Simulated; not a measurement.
# The vacancy V_S in ZnS (F-43m) at charge −1

How does the lattice of ZnS (F-43m) respond to V_S at charge −1, and which states lie at the filling edge? The model is a cell of 54 host atoms with 1 S taken out.

Main program and level: unnamed code; plane-wave PAW DFT, r2SCAN; relaxation and single points of a defect supercell at fixed charge in a uniform background.

## (1) The structure

The cell holds 53 atoms: 27 Zn and 26 S. Its edges and angles: a = 11.435 Å, b = 11.435 Å, c = 11.435 Å, α = 60.0°, β = 60.0°, γ = 60.0°. It derives from ZnS (space group F-43m). Nearest the centre at fractional (0.250, 0.583, 0.583): Zn34 at 2.33 Å, Zn16 at 2.33 Å, Zn28 at 2.33 Å, Zn32 at 2.33 Å, S15 at 3.81 Å, S11 at 3.81 Å, S51 at 3.81 Å, S6 at 3.81 Å. The cell carries charge −1.

The host's dielectric constants go in as inputs: 6.09 for the electrons alone, 9.21 with the ions, computed on the host (DFPT, PBEsol, on the r2SCAN cell), and a cell off the functional's own equilibrium shifts the ionic part.

The cell's shortest repeat is 11.4 Å.

The run is spin-polarised, with the moment locked to 1 μB.

## (2) Geometry, r2SCAN

Each atom starts 0.05 Å or so off its site in a random direction: a symmetric start keeps its symmetry, and would miss off-centre moves and Jahn–Teller distortions. Forces are taken at one point at (¼, ¼, ¼). The cell holds 1 electron more than the neutral one, with a uniform background that keeps it neutral on the whole. The electron count is odd, so at least one spin is unpaired; this run locks the moment at 1 μB.

The input, qm1_M1.relax/input.yaml:

```yaml
crystal:
  lattice:
    - [0.0, 8.08548368, 8.08548368]
    - [8.08548368, 0.0, 8.08548368]
    - [8.08548368, 8.08548368, 0.0]
  atoms:
    - { symbol: Zn, position: [0.0, 0.0, 0.0] }
    - { symbol: S, position: [0.25, 0.25, 0.25] }
    - { symbol: Zn, position: [0.0, 0.0, 0.33333333] }
    - { symbol: S, position: [0.25, 0.25, 0.58333333] }
    - { symbol: Zn, position: [0.0, 0.0, 0.66666667] }
    - { symbol: S, position: [0.25, 0.25, 0.91666667] }
    - { symbol: Zn, position: [0.0, 0.33333333, 0.0] }
    - { symbol: S, position: [0.25, 0.58333333, 0.25] }
    - { symbol: Zn, position: [0.0, 0.33333333, 0.33333333] }
    - { symbol: Zn, position: [0.0, 0.33333333, 0.66666667] }
    - { symbol: S, position: [0.25, 0.58333333, 0.91666667] }
    - { symbol: Zn, position: [0.0, 0.66666667, 0.0] }
    - { symbol: S, position: [0.25, 0.91666667, 0.25] }
    - { symbol: Zn, position: [0.0, 0.66666667, 0.33333333] }
    - { symbol: S, position: [0.25, 0.91666667, 0.58333333] }
    - { symbol: Zn, position: [0.0, 0.66666667, 0.66666667] }
    - { symbol: S, position: [0.25, 0.91666667, 0.91666667] }
    - { symbol: Zn, position: [0.33333333, 0.0, 0.0] }
    - { symbol: S, position: [0.58333333, 0.25, 0.25] }
    - { symbol: Zn, position: [0.33333333, 0.0, 0.33333333] }
    - { symbol: S, position: [0.58333333, 0.25, 0.58333333] }
    - { symbol: Zn, position: [0.33333333, 0.0, 0.66666667] }
    - { symbol: S, position: [0.58333333, 0.25, 0.91666667] }
    - { symbol: Zn, position: [0.33333333, 0.33333333, 0.0] }
    - { symbol: S, position: [0.58333333, 0.58333333, 0.25] }
    - { symbol: Zn, position: [0.33333333, 0.33333333, 0.33333333] }
    - { symbol: S, position: [0.58333333, 0.58333333, 0.58333333] }
    - { symbol: Zn, position: [0.33333333, 0.33333333, 0.66666667] }
    - { symbol: S, position: [0.58333333, 0.58333333, 0.91666667] }
    - { symbol: Zn, position: [0.33333333, 0.66666667, 0.0] }
    - { symbol: S, position: [0.58333333, 0.91666667, 0.25] }
    - { symbol: Zn, position: [0.33333333, 0.66666667, 0.33333333] }
    - { symbol: S, position: [0.58333333, 0.91666667, 0.58333333] }
    - { symbol: Zn, position: [0.33333333, 0.66666667, 0.66666667] }
    - { symbol: S, position: [0.58333333, 0.91666667, 0.91666667] }
    - { symbol: Zn, position: [0.66666667, 0.0, 0.0] }
    - { symbol: S, position: [0.91666667, 0.25, 0.25] }
    - { symbol: Zn, position: [0.66666667, 0.0, 0.33333333] }
    - { symbol: S, position: [0.91666667, 0.25, 0.58333333] }
    - { symbol: Zn, position: [0.66666667, 0.0, 0.66666667] }
    - { symbol: S, position: [0.91666667, 0.25, 0.91666667] }
    - { symbol: Zn, position: [0.66666667, 0.33333333, 0.0] }
    - { symbol: S, position: [0.91666667, 0.58333333, 0.25] }
    - { symbol: Zn, position: [0.66666667, 0.33333333, 0.33333333] }
    - { symbol: S, position: [0.91666667, 0.58333333, 0.58333333] }
    - { symbol: Zn, position: [0.66666667, 0.33333333, 0.66666667] }
    - { symbol: S, position: [0.91666667, 0.58333333, 0.91666667] }
    - { symbol: Zn, position: [0.66666667, 0.66666667, 0.0] }
    - { symbol: S, position: [0.91666667, 0.91666667, 0.25] }
    - { symbol: Zn, position: [0.66666667, 0.66666667, 0.33333333] }
    - { symbol: S, position: [0.91666667, 0.91666667, 0.58333333] }
    - { symbol: Zn, position: [0.66666667, 0.66666667, 0.66666667] }
    - { symbol: S, position: [0.91666667, 0.91666667, 0.91666667] }
  host:
    repeats: [3, 3, 3]
    atoms:
      - { symbol: Zn, position: [0.0, 0.0, 0.0] }
      - { symbol: S, position: [0.75, 0.75, 0.75] }
total_charge: -1
basis:
  ecutwfc: 500
  xc_grid: 2
hamiltonian:
  xc: r2scan
  pseudopotentials: { kind: paw, paw: { folder: soft_1 } }
kpoints:
  mp_grid: { grid: [1, 1, 1], shift: [0.25, 0.25, 0.25] }
magnetization:
  spin_polarized: true
  initial_magnetization: 1
  spin_locking: { lock_magnetization: hard }
scf:
  occupations: { method: fixed }
  max_iter: 60
output:
  forces: true
  charged_corrections:
    epsilon: 6.09
    static_epsilon: 9.21
    defect_position: [0.25, 0.583333, 0.583333]
relax:
  f_tol: 0.02
  max_steps: 80
  random_displacement: { amplitude: 0.05, seed: 296 }
checkpoint:
  write: "../qm1_M1.relax.run"
  compress: false
  write_wavefunctions: true
  write_every: 100000
```

Launch:

```bash
dft run input.yaml --threads 8 --pin off --max-ram 15073MiB --backend cpu --events-out ev --progress --plain --runs-dir out
```

Numbers of over 12 decimals in the logs are rounded to 6 here.

Output:

```text
[... repeated set-up lines and file paths are left out, and long positions are rounded to six places ...]
Warning: This run holds its total moment fixed (magnetization.spin_locking.lock_magnetization: hard) and mixes its density by anderson or broyden (scf.mixing.algorithm, typed or taken by auto). [...]
Engine: dft, aarch64-unknown-linux-gnu
Pseudopotentials: kind: paw
Pseudopotential: Zn, paw, valence charge 12, recommended cutoff 500 eV (meta_gga), soft_1/Zn.paw
Pseudopotential: S, paw, valence charge 6, recommended cutoff 500 eV (meta_gga), soft_1/S.paw
Functional definition: r2SCAN
  parameter k0 = 0.174
  parameter k1 = 0.065
  parameter a1 = 4.9479
  exchange = r2scan_x(k0 = k0, k1 = k1, a1 = a1)
  correlation = r2scan_c
Crystal: 53 atoms, lattice volume = 1057.178 Å³
Basis set: ecut = 500 eV, 26813 PW (Γ), exchange–correlation on 180×180×180 points (8 copies of the dense FFT grid, shifted against one another)
Bands: 294, of which v1, the nominal top of the filled ones, is band 241 counted from 1 (240 counted from 0)
Symmetry: 1 space group operations
k-points: 1
Non-local potential: Zn, projectors of the file, l = 0: 2, l = 1: 2, l = 2: 3, l = 3: 1
Non-local potential: S, projectors of the file, l = 0: 2, l = 1: 2, l = 2: 1
PAW form: soft (Blöchl's): semilocal exchange-correlation on the pseudo side does not see the compensation charge
PAW frozen core: Zn, regenerated for the run's functional (the file was generated under x = pbe(κ = 0.804, μ = 0.219515), c = pbe(β = 0.066725))
PAW frozen core: S, regenerated for the run's functional (the file was generated under x = pbe(κ = 0.804, μ = 0.219515), c = pbe(β = 0.066725))
PAW one-centre angular grid: Zn, 590 points (default); XC on 160 Gauss nodes
PAW one-centre angular grid: S, 302 points (default); XC on 160 Gauss nodes
Initial density: superposition of atomic densities (chi_scale 0.1, normalization cell, long waves kept (reshape's long-wave potential 0.16 eV rms))
Starting moments: Σ|m| = 1 μB on 53 of 53 sites
Initial wavefunctions: pseudopotential atomic-orbital guess
Functional: x = r2scan, c = r2scan; τ floored in thin density (d = 2e-4 eV/Å³)
iter 1 solved again at ethr=2.80e-3 eV; its pass at ethr=3.10e-3 eV (dr2=1.35e1 eV) is discarded
SCF iter   1: F=—  HF=-113381.998220 eV  |F-HF|=—  |Δ(HF+E_count)|=         —  Δρ=2.34e-2 (↑2.16e-2 ↓2.34e-2)  dr2=1.35e1  dr2_τ=1.02e-1  dr2_m=3.34e-2  M=1.000 μB ∫|m|=1.004 μB  β_m=1.20  ethr=2.80e-3  ⟨swp⟩=1.0  Hψ=2798  notcnv=0  defer=98
preconditioner: auto → Resta (q_TF=auto, 2.393 Å⁻¹)  ε∞=5.6  [insulator: Δε(μ)=0.361 eV  Ē_g=11.671 eV  n_scr=258 (ndim 8)  ℏωp=25.0 eV  f_vac=0.002  ε∞_Penn≈5.6]
spin=Collinear: Resta preconditioning applied to the charge; magnetization (m = ρ↑ − ρ↓) channel mixes plain (no charge-response kernel on spin).
SCF iter   2: F=—  HF=-113381.710561 eV  |F-HF|=—  |Δ(HF+E_count)|=   2.88e-1  Δρ=1.40e-2 (↑1.40e-2 ↓1.39e-2)  dr2=6.36e0  dr2_τ=1.01e-2  dr2_m=2.95e-3  M=1.000 μB ∫|m|=1.074 μB  β_m=1.20  ethr=2.80e-3  ⟨swp⟩=3.5  Hψ=881  notcnv=0  defer=100  κ⁻¹=1.0e0(r=1)
SCF iter   3: F=—  HF=-113381.661755 eV  |F-HF|=—  |Δ(HF+E_count)|=   4.88e-2  Δρ=5.20e-3 (↑5.01e-3 ↓5.20e-3)  dr2=1.07e0  dr2_τ=2.95e-3  dr2_m=5.65e-3  M=1.000 μB ∫|m|=1.143 μB  β_m=1.20  ethr=1.32e-3  ⟨swp⟩=3.5  Hψ=890  notcnv=0  defer=100  κ⁻¹=6.0e-2(r=2)
SCF iter   4: F=—  HF=-113381.776200 eV  |F-HF|=—  |Δ(HF+E_count)|=   1.14e-1  Δρ=2.41e-3 (↑2.41e-3 ↓2.00e-3)  dr2=2.80e-1  dr2_τ=7.47e-4  dr2_m=5.32e-3  M=1.000 μB ∫|m|=1.123 μB  β_m=1.20  ethr=2.22e-4  ⟨swp⟩=3.5  Hψ=904  notcnv=0  defer=103  κ⁻¹=1.3e-2(r=3)
SCF iter   5: F=—  HF=-113381.800201 eV  |F-HF|=—  |Δ(HF+E_count)|=   2.40e-2  Δρ=1.88e-3 (↑1.88e-3 ↓1.70e-3)  dr2=2.05e-1  dr2_τ=3.85e-4  dr2_m=9.52e-4  M=1.000 μB ∫|m|=1.100 μB  β_m=1.20  ethr=5.82e-5  ⟨swp⟩=4.0  Hψ=667  notcnv=0  defer=103  κ⁻¹=1.9e-3(r=4)
SCF iter   6: F=—  HF=-113381.806147 eV  |F-HF|=—  |Δ(HF+E_count)|=   5.95e-3  Δρ=9.90e-4 (↑8.24e-4 ↓9.90e-4)  dr2=3.03e-2  dr2_τ=1.96e-4  dr2_m=3.15e-3  M=1.000 μB ∫|m|=1.092 μB  β_m=1.20  ethr=4.26e-5  ⟨swp⟩=4.0  Hψ=826  notcnv=0  defer=103  κ⁻¹=7.4e-4(r=5)
SCF iter   7: F=—  HF=-113381.820317 eV  |F-HF|=—  |Δ(HF+E_count)|=   1.42e-2  Δρ=4.77e-4 (↑4.77e-4 ↓4.51e-4)  dr2=1.05e-2  dr2_τ=3.78e-5  dr2_m=3.20e-4  M=1.000 μB ∫|m|=1.083 μB  β_m=1.20  ethr=6.30e-6  ⟨swp⟩=3.5  Hψ=885  notcnv=0  defer=103  κ⁻¹=6.1e-4(r=6)
SCF iter   8: F=—  HF=-113381.823212 eV  |F-HF|=—  |Δ(HF+E_count)|=   2.89e-3  Δρ=3.26e-4 (↑3.21e-4 ↓3.26e-4)  dr2=4.82e-3  dr2_τ=1.23e-5  dr2_m=6.01e-5  M=1.000 μB ∫|m|=1.083 μB  β_m=1.20  ethr=2.19e-6  ⟨swp⟩=3.5  Hψ=683  notcnv=0  defer=103  κ⁻¹=1.1e-4(r=7)
SCF iter   9: F=—  HF=-113381.824733 eV  |F-HF|=—  |Δ(HF+E_count)|=   1.52e-3  Δρ=1.14e-4 (↑1.05e-4 ↓1.14e-4)  dr2=4.66e-4  dr2_τ=2.22e-6  dr2_m=8.83e-6  M=1.000 μB ∫|m|=1.086 μB  β_m=1.20  ethr=1.00e-6  ⟨swp⟩=3.5  Hψ=744  notcnv=0  defer=103  κ⁻¹=1.2e-5(r=8)
SCF iter  10: F=—  HF=-113381.824926 eV  |F-HF|=—  |Δ(HF+E_count)|=   1.92e-4  Δρ=7.30e-5 (↑7.30e-5 ↓6.92e-5)  dr2=1.85e-4  dr2_τ=6.74e-7  dr2_m=1.95e-6  M=1.000 μB ∫|m|=1.084 μB  β_m=1.20  ethr=9.69e-8  ⟨swp⟩=2.5  Hψ=975  notcnv=0  defer=103  κ⁻¹=1.1e-5(r=8)
SCF iter  11: F=—  HF=-113381.825017 eV  |F-HF|=—  |Δ(HF+E_count)|=   9.14e-5  Δρ=3.34e-5 (↑3.12e-5 ↓3.34e-5)  dr2=3.56e-5  dr2_τ=1.46e-7  dr2_m=1.45e-6  M=1.000 μB ∫|m|=1.084 μB  β_m=1.20  ethr=3.84e-8  ⟨swp⟩=3.0  Hψ=990  notcnv=0  defer=103  κ⁻¹=1.6e-5(r=8)
SCF iter  12: F=—  HF=-113381.825011 eV  |F-HF|=—  |Δ(HF+E_count)|=   5.82e-6  Δρ=2.20e-5 (↑2.05e-5 ↓2.20e-5)  dr2=1.68e-5  dr2_τ=8.16e-8  dr2_m=2.61e-7  M=1.000 μB ∫|m|=1.084 μB  β_m=1.20  ethr=2.08e-9  ⟨swp⟩=4.0  Hψ=1733  notcnv=0  κ⁻¹=8.2e-6(r=8)
SCF iter  13: F=—  HF=-113381.825011 eV  |F-HF|=—  |Δ(HF+E_count)|=   6.37e-7  Δρ=8.11e-6 (↑8.11e-6 ↓7.44e-6)  dr2=2.95e-6  dr2_τ=1.64e-8  dr2_m=1.42e-7  M=1.000 μB ∫|m|=1.084 μB  β_m=1.20  ethr=2.08e-9  ⟨swp⟩=4.0  Hψ=1641  notcnv=0  κ⁻¹=4.2e-6(r=8)
SCF iter  14: F=-113381.825009 eV  HF=-113381.825008 eV  |F-HF|=8.49e-7  |Δ(HF+E_count)|=   2.13e-6  Δρ=5.66e-6 (↑5.42e-6 ↓5.66e-6)  dr2=8.05e-7  dr2_τ=2.46e-9  dr2_m=1.37e-8  M=1.000 μB ∫|m|=1.084 μB  ethr=6.13e-10  ⟨swp⟩=4.0  Hψ=1509  notcnv=0
SCF 1 converged in 14 iterations: F = -113381.825009 eV  dr2 = 8.05e-7
  greatest PAW one-centre occupation: 0.984 electrons in one spin orbital (limit 2), on the Zn atom at site 33 (counted from 0), in its partial waves of l = 2
[...]
SCF iter   5: F=—  HF=-113383.308402 eV  |F-HF|=—  |Δ(HF+E_count)|=   6.59e-4  Δρ=2.04e-5 (↑2.04e-5 ↓1.95e-5)  dr2=3.18e-5  dr2_τ=3.42e-8  dr2_m=1.71e-7  M=1.000 μB ∫|m|=1.170 μB  β_m=1.20  ethr=1.38e-8  ⟨swp⟩=2.0  Hψ=660  notcnv=0  defer=98  κ⁻¹=1.2e-3(r=4)
SCF iter   6: F=—  HF=-113383.308402 eV  |F-HF|=—  |Δ(HF+E_count)|=   1.48e-7  Δρ=8.64e-6 (↑8.64e-6 ↓7.84e-6)  dr2=4.83e-6  dr2_τ=1.13e-8  dr2_m=8.73e-8  M=1.000 μB ∫|m|=1.170 μB  β_m=1.20  ethr=6.62e-9  ⟨swp⟩=2.0  Hψ=770  notcnv=0  defer=98  κ⁻¹=2.2e-4(r=5)
SCF iter   7: F=—  HF=-113383.308403 eV  |F-HF|=—  |Δ(HF+E_count)|=   4.48e-7  Δρ=4.44e-6 (↑4.44e-6 ↓4.38e-6)  dr2=7.64e-7  dr2_τ=2.95e-9  dr2_m=1.40e-8  M=1.000 μB ∫|m|=1.170 μB  β_m=1.20  ethr=1.00e-9  ⟨swp⟩=2.0  Hψ=935  notcnv=0  defer=98  κ⁻¹=4.6e-5(r=6)
SCF iter   8: F=—  HF=-113383.308403 eV  |F-HF|=—  |Δ(HF+E_count)|=   4.56e-7  Δρ=2.77e-6 (↑2.77e-6 ↓2.74e-6)  dr2=3.02e-7  dr2_τ=1.12e-9  dr2_m=4.52e-9  M=1.000 μB ∫|m|=1.170 μB  β_m=1.20  ethr=1.59e-10  ⟨swp⟩=2.5  Hψ=804  notcnv=0  defer=98  κ⁻¹=9.9e-6(r=7)
SCF iter   9: F=—  HF=-113383.308404 eV  |F-HF|=—  |Δ(HF+E_count)|=   2.62e-7  Δρ=1.21e-6 (↑1.15e-6 ↓1.21e-6)  dr2=5.78e-8  dr2_τ=2.10e-10  dr2_m=7.65e-10  M=1.000 μB ∫|m|=1.170 μB  β_m=1.20  ethr=2.08e-11  ⟨swp⟩=2.5  Hψ=2103  notcnv=0  κ⁻¹=1.6e-6(r=8)
SCF iter  10: F=-113383.308404 eV  HF=-113383.308404 eV  |F-HF|=2.18e-9  |Δ(HF+E_count)|=   2.79e-8  Δρ=6.71e-7 (↑6.71e-7 ↓6.46e-7)  dr2=2.05e-8  dr2_τ=5.26e-11  dr2_m=1.03e-10  M=1.000 μB ∫|m|=1.170 μB  ethr=1.20e-11  ⟨swp⟩=4.0  Hψ=1430  notcnv=0
SCF 18 converged in 10 iterations: F = -113383.308404 eV  dr2 = 2.05e-8
relax step  18: F+E_penalty+E_count = -113383.30840357 eV  Δ(F+E_penalty+E_count) = -2.379e-3 eV  max|allowed force component| = 1.284e-2 eV/Å  Δτ_max = 0.0263 Å  (10 SCF iters, accepted)
NSCF: frozen V_eff on 1 k-points
the band table was solved once a step of the walk had ended and its energy, with any forces and stress, was formed, with the checks that follow a solve (2541 applications of the Hamiltonian). They found nothing against the state; [...]
iter 1 solved again at ethr=4.27e-12 eV; its pass at ethr=3.10e-3 eV (dr2=2.06e-8 eV) is discarded
SCF iter   1: F=—  HF=-113383.308404 eV  |F-HF|=—  |Δ(HF+E_count)|=         —  Δρ=6.71e-7 (↑6.71e-7 ↓6.46e-7)  dr2=2.05e-8  dr2_τ=5.31e-11  dr2_m=1.02e-10  M=1.000 μB ∫|m|=1.170 μB  β_m=1.20  ethr=4.27e-12  ⟨swp⟩=2.0  Hψ=2117  notcnv=0
SCF iter   2: F=-113383.308404 eV  HF=-113383.308404 eV  |F-HF|=2.20e-9  |Δ(HF+E_count)|=   1.78e-9  Δρ=5.02e-7 (↑4.93e-7 ↓5.02e-7)  dr2=1.28e-8  dr2_τ=2.66e-11  dr2_m=5.02e-12  M=1.000 μB ∫|m|=1.170 μB  ethr=4.26e-12  ⟨swp⟩=2.0  Hψ=1077  notcnv=0
SCF 19 converged in 2 iterations: F = -113383.308404 eV  dr2 = 1.28e-8
NSCF: frozen V_eff on 1 k-points
the band table was solved once a step of the walk had ended and its energy, with any forces and stress, was formed, with the checks that follow a solve (1792 applications of the Hamiltonian). They found nothing against the state; [...]
SCF converged after 2 iterations
Stability not checked: this state was not tested for a lower state beside it, because the mixer in use, unlike msr1, does not test its closes by its own steps (another_mixer; see scf.mixing.algorithm and scf.lower_state_search)
Magnetization: 1.0000 μB (241.0000 up, 240.0000 down)
Absolute magnetization: 1.1978 μB (∫|ρ↑−ρ↓|, with the PAW one-centre terms)
Spin contamination: 0.0086 ħ² per cell (⟨S²⟩ above its minimum at these occupations)
Per-site moments (μB) at R_I (Å): [(2.7836844063266762e-5, 0.961370), (0.000453615, 0.964495), (0.000410011, 0.961684), [... 50 left out ...]
Free energy (F): -113383.308404 eV
Harris-Foulkes:  -113383.308404 eV  (|F-HF|=2.20e-9)
Internal energy: -113383.308404 eV  (E = F + TS)
E sigma→0 (E₀):  -113383.308404 eV
Fermi energy:    7.239314 (↑ 7.239314, ↓ 5.302671) eV
--- Per-component energies (eV) ---
  E_band       = -101.729451
  E_kinetic    = 6696.026597
  E_local      = -61356.543909  (includes V_loc(G=0)·N_el)
  E_nonlocal   = 23214.032720
  E_hartree    = 23459.244977
  E_xc         = -4073.299724
  E_vxc        = -3704.730466  (∫ρ·V_xc dr)
  E_paw        = -67787.225034  (= ΣΔE_a)
  E_vpaw       = -12048.999472  (= ΣTr[D̂ρ^β])
  E_aug_tail   = 0.001910  (compensation charges beyond the density's cutoff)
  E_vtau       = 179.994620  (kinetic-family band-sum trace: ∫τ·v_τ [+ j·A + Jᵃ·Aᵃ] dr)
  E_ewald      = -33527.761351
  E_core_change = -7.784590  (= ΣΔE_core)
  E_smearing   = -0.000000  (= −TS)
  E_closure    = 0.000000  (closes the sum)
  E_deformation_potential = -11.696562  (in the stress; not in F)
  Σ components = -113383.308404   (vs F -113383.308404, Δ=0.00e0)
--- Forces (eV/Å), atoms counted from 1 ---
  atom   1  Zn     0.00105596    -0.00230976    -0.00311184
  atom   2  S     -0.00116798     0.00139592     0.00047727
  [... 8 atoms left out ...]
  atom  11  S     -0.00211295     0.00277144     0.01282525
  [... 1 atom left out ...]
  atom  13  S     -0.00017195    -0.00323613     0.00615016
  [... 1 atom left out ...]
  atom  15  S     -0.00155262     0.00694629    -0.00620750
  atom  16  Zn    -0.00331405     0.00943067    -0.00184654
  [... 10 atoms left out ...]
  atom  27  S      0.00780140     0.00139315    -0.00643938
  atom  28  Zn     0.00756618    -0.00652887     0.00024853
  [... 3 atoms left out ...]
  atom  32  Zn     0.00201929     0.00399696    -0.00831866
  [... 1 atom left out ...]
  atom  34  Zn    -0.00280344    -0.00807916     0.00164483
  [... 12 atoms left out ...]
  atom  47  S     -0.00032412    -0.00310128    -0.00080671
  [... 3 atoms left out ...]
  atom  51  S     -0.00069887    -0.00406159    -0.00196533
  [... 2 atoms left out ...]
  max |Σ_I F_I| component: 6.54e-4 eV/Å
--- Charged-cell corrections in eV (Makov–Payne, q = -1.000 e, ε = 9.210) ---
  F (periodic)     = -113383.308404  (uncorrected; the corrections below are reported, never added to it)
  E_corr1          = +0.221642  (monopole, q²α_M/2εL)
  F Makov-Payne    = -113383.086761  (F + E_corr1; no measured alignment; for a localised charge, not one spread in a band: unchecked)
  no potential alignment in this run, which stands beside a crystal: run the host's input off dft write-host-input, and read the two finished runs by dft place-levels (neither reads a slab, a wire or a sheet, whose cell leaves a vacuum)
--- Band table (eV) ---
  k-point 0 ↑: bands = ["-8.1627", "-7.7868", "-7.6044", "-7.5969", [... 286 left out ...] "12.5782", "12.6379", "12.7408", "12.7476"]
  k-point 0 ↓: bands = ["-8.1513", "-7.7750", "-7.6009", "-7.5826", [... 286 left out ...] "12.5995", "12.6558", "12.7585", "12.7607"]
--- Relaxed structure (18 steps of the walk, 14 accepted, 0 SCFs on fresh bases) ---
  F+E_penalty+E_count = -113383.30840357 eV   max|allowed force component| = 1.284e-2 eV/Å
  atoms:
    - { symbol: Zn, position: [0.000227, -0.001437, 0.000725] }
    - { symbol: S, position: [0.251309, 0.256901, 0.245760] }
    [... 8 atoms left out ...]
    - { symbol: S, position: [0.257181, 0.589196, 0.897912] }
    [... 1 atom left out ...]
    - { symbol: S, position: [0.250814, 0.914913, 0.254553] }
    [... 1 atom left out ...]
    - { symbol: S, position: [0.250966, 0.920406, 0.580590] }
    - { symbol: Zn, position: [0.048263, 0.621794, 0.661653] }
    [... 10 atoms left out ...]
    - { symbol: S, position: [0.588485, 0.582893, 0.580549] }
    - { symbol: Zn, position: [0.289901, 0.379940, 0.661873] }
    [... 3 atoms left out ...]
    - { symbol: Zn, position: [0.330042, 0.662150, 0.393687] }
    [... 1 atom left out ...]
    - { symbol: Zn, position: [0.336545, 0.668375, 0.624438] }
    [... 12 atoms left out ...]
    - { symbol: S, position: [0.920140, 0.580578, 0.915785] }
    [... 3 atoms left out ...]
    - { symbol: S, position: [0.925191, 0.896917, 0.589226] }
    [... 2 atoms left out ...]
```

The job ended after 9.1 min (8 threads of Arm Neoverse V2, shared host; peak memory 5 GiB; 70 min of CPU time).

The steps of the relaxation:

| step | energy less that of the first step (eV) | largest force component (eV/Å) |
| --- | --- | --- |
| 1 | 0.0000 | 0.9694 |
| 2 | -0.8123 | 0.5424 |
| 3 | -1.2665 | 0.2500 |
| 4 | -1.3304 | 0.1398 |
| 5 | -1.3477 | 0.0405 |
| 6 | -1.3475 | 0.0550 |
| 7 | -1.3477 | 0.0405 |
| 8 | -1.3475 | 0.0549 |
| 9 | -1.3507 | 0.0212 |
| 10 | -1.3616 | 0.1349 |
| 11 | -1.3805 | 0.1171 |
| 12 | -1.4521 | 0.1757 |
| 13 | -1.4396 | 0.3161 |
| 14 | -1.4773 | 0.0892 |
| 15 | -1.4806 | 0.0328 |
| 16 | -1.4748 | 0.0947 |
| 17 | -1.4810 | 0.0532 |
| 18 | -1.4834 | 0.0128 |

Relaxation steps 6, 8, 13, 16 were tried and not accepted.

The atoms that moved most (Å, from the sites as typed, ahead of the random displacement, the mean shift of all atoms taken out):

| atom | dx | dy | dz | length |
| --- | --- | --- | --- | --- |
| Zn32 | 0.453 | 0.451 | -0.066 | 0.643 |
| Zn16 | -0.402 | 0.340 | 0.025 | 0.527 |
| Zn28 | 0.339 | -0.400 | 0.023 | 0.525 |
| Zn34 | -0.326 | -0.325 | 0.037 | 0.462 |
| S8 | 0.119 | 0.118 | 0.104 | 0.197 |
| S21 | 0.106 | -0.111 | -0.094 | 0.180 |
| S51 | -0.111 | 0.107 | -0.093 | 0.180 |
| S11 | -0.103 | -0.104 | 0.103 | 0.179 |

The largest force component ends at 0.0128 eV/Å, within the tolerance of 0.02 eV/Å. The energy fell by 1.48 eV, counted from the randomly displaced start.

The atoms nearest to the centre after the run:

| atom | distance (Å) |
| --- | --- |
| Zn32 | 1.799 |
| Zn16 | 1.905 |
| Zn28 | 1.919 |
| Zn34 | 2.008 |
| S8 | 3.639 |
| S51 | 3.651 |
| S21 | 3.667 |
| S11 | 3.673 |

(Part 1 of 2 ends here.)

[Logs are printed without paths, hosts, clocks, repeated set-up lines and the standing remarks that a program may print on its own settings, such as how far it seeks lower states.]

[Hosts, paths, dates, database ids (printed as entryN), source tags and the programs' standing remarks are cut or masked in the printed files.]

[A defect's name tells the site on which it was built; relaxed atoms can leave that site.]

[For some hosts the program warned that the k-mesh of the response run may be too coarse for force constants and the static dielectric constant; such warnings are not shown here.]
